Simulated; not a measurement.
# The false plateau in GW convergence: HfSiO4 (Hafnon), part 2 of 2

Wanted: the G0W0 gap of HfSiO4 (Hafnon) over a grid of bands and cutoffs.

G0W0 on PBE, plane waves, PAW; PAW set soft_1. Known limits of the many-body steps: not at the basis limit; no spin-orbit coupling.

So far. Step 6 (103 empty bands, screening to 150 eV): The G0W0 gap on the mesh is 7.651 eV.

## (7) 537 empty bands, screening to 150 eV

The input, input.yaml:

```yaml
crystal:
  lattice:
    - [-3.28625, 3.28625, 2.9816]
    - [3.28625, -3.28625, 2.9816]
    - [3.28625, 3.28625, -2.9816]
  atoms:
    - { symbol: Hf, position: [0.75, 0.25, 0.5] }
    - { symbol: Hf, position: [0.0, 0.0, 0.0] }
    - { symbol: Si, position: [0.25, 0.75, 0.5] }
    - { symbol: Si, position: [0.5, 0.5, 0.0] }
    - { symbol: O, position: [0.1353, 0.3198, 0.8155] }
    - { symbol: O, position: [0.0698, 0.7543, 0.6845] }
    - { symbol: O, position: [0.5043, 0.3198, 0.1845] }
    - { symbol: O, position: [0.0698, 0.3853, 0.3155] }
    - { symbol: O, position: [0.6147, 0.9302, 0.6845] }
    - { symbol: O, position: [0.6802, 0.8647, 0.1845] }
    - { symbol: O, position: [0.2457, 0.9302, 0.3155] }
    - { symbol: O, position: [0.6802, 0.4957, 0.8155] }
kpoints:
  mp_grid: { grid: [4, 4, 4] }
hamiltonian:
  xc: pbe
  pseudopotentials: { kind: paw, paw: { folder: soft_1 } }
scf:
  occupations: { method: fixed }
gw:
  n_empty_bands: 537
  ecut_chi: 150
  qp_bands: [v4, c4]
  qp_kpoints: band_edges
  screening: { model: contour_deformation }
```

Started as:

```sh
$ dft run input.yaml --threads 3 --pin off --max-ram 92160MiB --backend cuda --events-out ev --progress --plain --runs-dir out --devices 1 --max-vram 13GiB
```

Numbers of over 12 decimals in the logs are rounded to 6 here.

What it wrote:

```text
GPUs: using 1 of 1 available (devices: 1).
[...]
GPU FFT provider: cuFFT
GPU libraries: cuBLAS 13.8.2, cuFFT 12.4.0, cuSOLVER 12.3.4
Crystal: 12 atoms, lattice volume = 128.798 Å³
Basis set: ecut = 420 eV, 2513 PW (Γ)
Bands: 66, of which v1, the nominal top of the filled ones, is band 54 counted from 1 (53 counted from 0)
Symmetry: 16 space group operations
[...]
k-points: 13 of 64
[...]
0    58     15.7424   -12.6111    -4.9248   -18.6868  0.8192    16.9051    16.8932  root
[...]
11    55     15.3171   -11.9958    -4.7580   -17.8378  0.8150    16.4120    16.4011  root
    11    56     15.3171   -11.9958    -4.7580   -17.8378  0.8150    16.4120    16.4011  root
    11    57     16.1319   -12.3724    -5.0151   -18.5535  0.8174    17.3107    17.2979  root
    11    58     16.1319   -12.3724    -5.0151   -18.5535  0.8174    17.3107    17.2979  root
[key lines of the parts left out:]
SCF converged after 10 iterations
Free energy (F): -37273.374948 eV
Fermi energy:    9.442400 eV
```

Elapsed: 54 s, on 1 × NVIDIA H100 80GB HBM3 (shared by 6 runs) with 3 threads of AMD EPYC 7R13 (Zen 3), shared host; peak memory 2.2 GiB; 87 s of CPU time.

The G0W0 gap on the mesh is 7.524 eV.

## (8) 954 empty bands, screening to 220 eV

input.yaml: that of step 7 with these lines changed.

```diff
@@ -26,4 +26,4 @@
 gw:
-  n_empty_bands: 537
-  ecut_chi: 150
+  n_empty_bands: 954
+  ecut_chi: 220
   qp_bands: [v4, c4]
```

What it wrote:

```text
GPUs: using 1 of 1 available (devices: 1).
[...]
GPU FFT provider: cuFFT
GPU libraries: cuBLAS 13.8.2, cuFFT 12.4.0, cuSOLVER 12.3.4
Crystal: 12 atoms, lattice volume = 128.798 Å³
Basis set: ecut = 420 eV, 2513 PW (Γ)
Bands: 66, of which v1, the nominal top of the filled ones, is band 54 counted from 1 (53 counted from 0)
Symmetry: 16 space group operations
[...]
k-points: 13 of 64
[...]
0    58     15.7424   -12.6111    -5.0463   -18.6868  0.8183    16.7811    16.7717  root
[...]
11    55     15.3171   -11.9958    -4.8741   -17.8378  0.8140    16.2937    16.2850  root
    11    56     15.3171   -11.9958    -4.8741   -17.8378  0.8140    16.2937    16.2850  root
    11    57     16.1319   -12.3724    -5.1350   -18.5535  0.8164    17.1882    17.1780  root
    11    58     16.1319   -12.3724    -5.1350   -18.5535  0.8164    17.1882    17.1780  root
[key lines of the parts left out:]
SCF converged after 10 iterations
Free energy (F): -37273.374948 eV
Fermi energy:    9.442400 eV
```

Run time: 67 s. Hardware: 1 × NVIDIA H100 80GB HBM3 (shared by 6 runs) with 3 threads; peak memory 3.7 GiB; 2 min of CPU time.

The G0W0 gap on the mesh is 7.588 eV.

## (9) 292 empty bands, screening to 300 eV

input.yaml: that of step 8 with these lines changed.

```diff
@@ -26,4 +26,4 @@
 gw:
-  n_empty_bands: 954
-  ecut_chi: 220
+  n_empty_bands: 292
+  ecut_chi: 300
   qp_bands: [v4, c4]
```

What it wrote:

```text
GPUs: using 1 of 1 available (devices: 1).
[...]
GPU FFT provider: cuFFT
GPU libraries: cuBLAS 13.8.2, cuFFT 12.4.0, cuSOLVER 12.3.4
Crystal: 12 atoms, lattice volume = 128.798 Å³
Basis set: ecut = 420 eV, 2513 PW (Γ)
Bands: 66, of which v1, the nominal top of the filled ones, is band 54 counted from 1 (53 counted from 0)
Symmetry: 16 space group operations
[...]
k-points: 13 of 64
[...]
0    58     15.7424   -12.6111    -4.6802   -18.6868  0.8191    17.1558    17.1378  root
[...]
11    55     15.3171   -11.9958    -4.5343   -17.8378  0.8146    16.6411    16.6248  root
    11    56     15.3171   -11.9958    -4.5343   -17.8378  0.8146    16.6411    16.6248  root
    11    57     16.1319   -12.3724    -4.7736   -18.5535  0.8173    17.5585    17.5394  root
    11    58     16.1319   -12.3724    -4.7736   -18.5535  0.8173    17.5585    17.5394  root
[key lines of the parts left out:]
SCF converged after 10 iterations
Free energy (F): -37273.374948 eV
Fermi energy:    9.442400 eV
```

It took 40 s on 1 × NVIDIA H100 80GB HBM3 (shared by 6 runs) with 3 threads; peak memory 5.9 GiB.

The G0W0 gap on the mesh is 7.562 eV.

## (10) The grid

Start PBE, 4×4×4 mesh. Times are wall times on 1 × NVIDIA H100 80GB HBM3 (shared by 6 runs) with 3 threads of AMD EPYC 7R13 (Zen 3), shared host, good to a factor of about two.

| cutoff (eV) | plane waves at q = 0 | bands summed | gap (eV) | Σc valence (eV) | Σc conduction (eV) | time |
| --- | --- | --- | --- | --- | --- | --- |
| 50 | 103 | 157 | 7.673 | 5.01 | -4.22 | 17 s |
| 50 | 103 | 591 | 7.422 | 4.78 | -4.70 | 36 s |
| 100 | 297 | 346 | 7.462 | 4.82 | -4.62 | 31 s |
| 100 | 297 | 1573 | 7.401 | 4.65 | -4.85 | 2.2 min |
| 150 | 537 | 157 | 7.651 | 5.19 | -4.07 | 19 s |
| 150 | 537 | 591 | 7.524 | 4.62 | -4.76 | 54 s |
| 220 | 951 | 1008 | 7.588 | 4.45 | -4.86 | 67 s |
| 300 | 1513 | 346 | 7.562 | 4.80 | -4.54 | 40 s |

## (11) Summary of results

| Item | Value |
| --- | --- |
| 157 bands, 50 eV | 7.673 eV |
| 591 bands, 50 eV | 7.422 eV |
| 346 bands, 100 eV | 7.462 eV |
| 1573 bands, 100 eV | 7.401 eV |
| 157 bands, 150 eV | 7.651 eV |
| 591 bands, 150 eV | 7.524 eV |
| 1008 bands, 220 eV | 7.588 eV |
| 346 bands, 300 eV | 7.562 eV |
| estimated limit along the diagonal | 7.68 eV |
| mesh and start | 4×4×4, PBE |

**Reading.** At 50 eV, going from 157 to 591 bands moves the gap by −0.25 eV. At 100 eV, going from 346 to 1573 bands moves the gap by −0.06 eV. At 150 eV, going from 157 to 591 bands moves the gap by −0.13 eV. At 157 bands, raising the cutoff from 50 to 150 eV moves it by −0.02 eV. At 591 bands, raising the cutoff from 50 to 150 eV moves it by +0.10 eV. At 346 bands, raising the cutoff from 100 to 300 eV moves it by +0.10 eV. Along the diagonal, where both rise together, the two highest rungs point to 7.68 eV. Gaps are over the mesh's points; an edge off the mesh would be missed. A low cutoff hides what high bands add, so a band series at one cutoff can look settled before the gap is. The many-body steps are scalar-relativistic: spin-orbit coupling is not in them.

[Paths, hosts, dates, memory and timing lines, banners, echoed tables and standing remarks are left out of the program output.]

[Logs are printed without paths, hosts, clocks, repeated set-up lines and the standing remarks that a program may print on its own settings, such as how far it seeks lower states.]

[Runs of the session that timed out or met a known fault of the program may be left out.]

[Cells called generated may have been cut or substituted from an entry of the Crystallography Open Database or the Materials Project.]

[Hosts, paths, dates, database ids (printed as entryN), source tags and the programs' standing remarks are cut or masked in the printed files.]
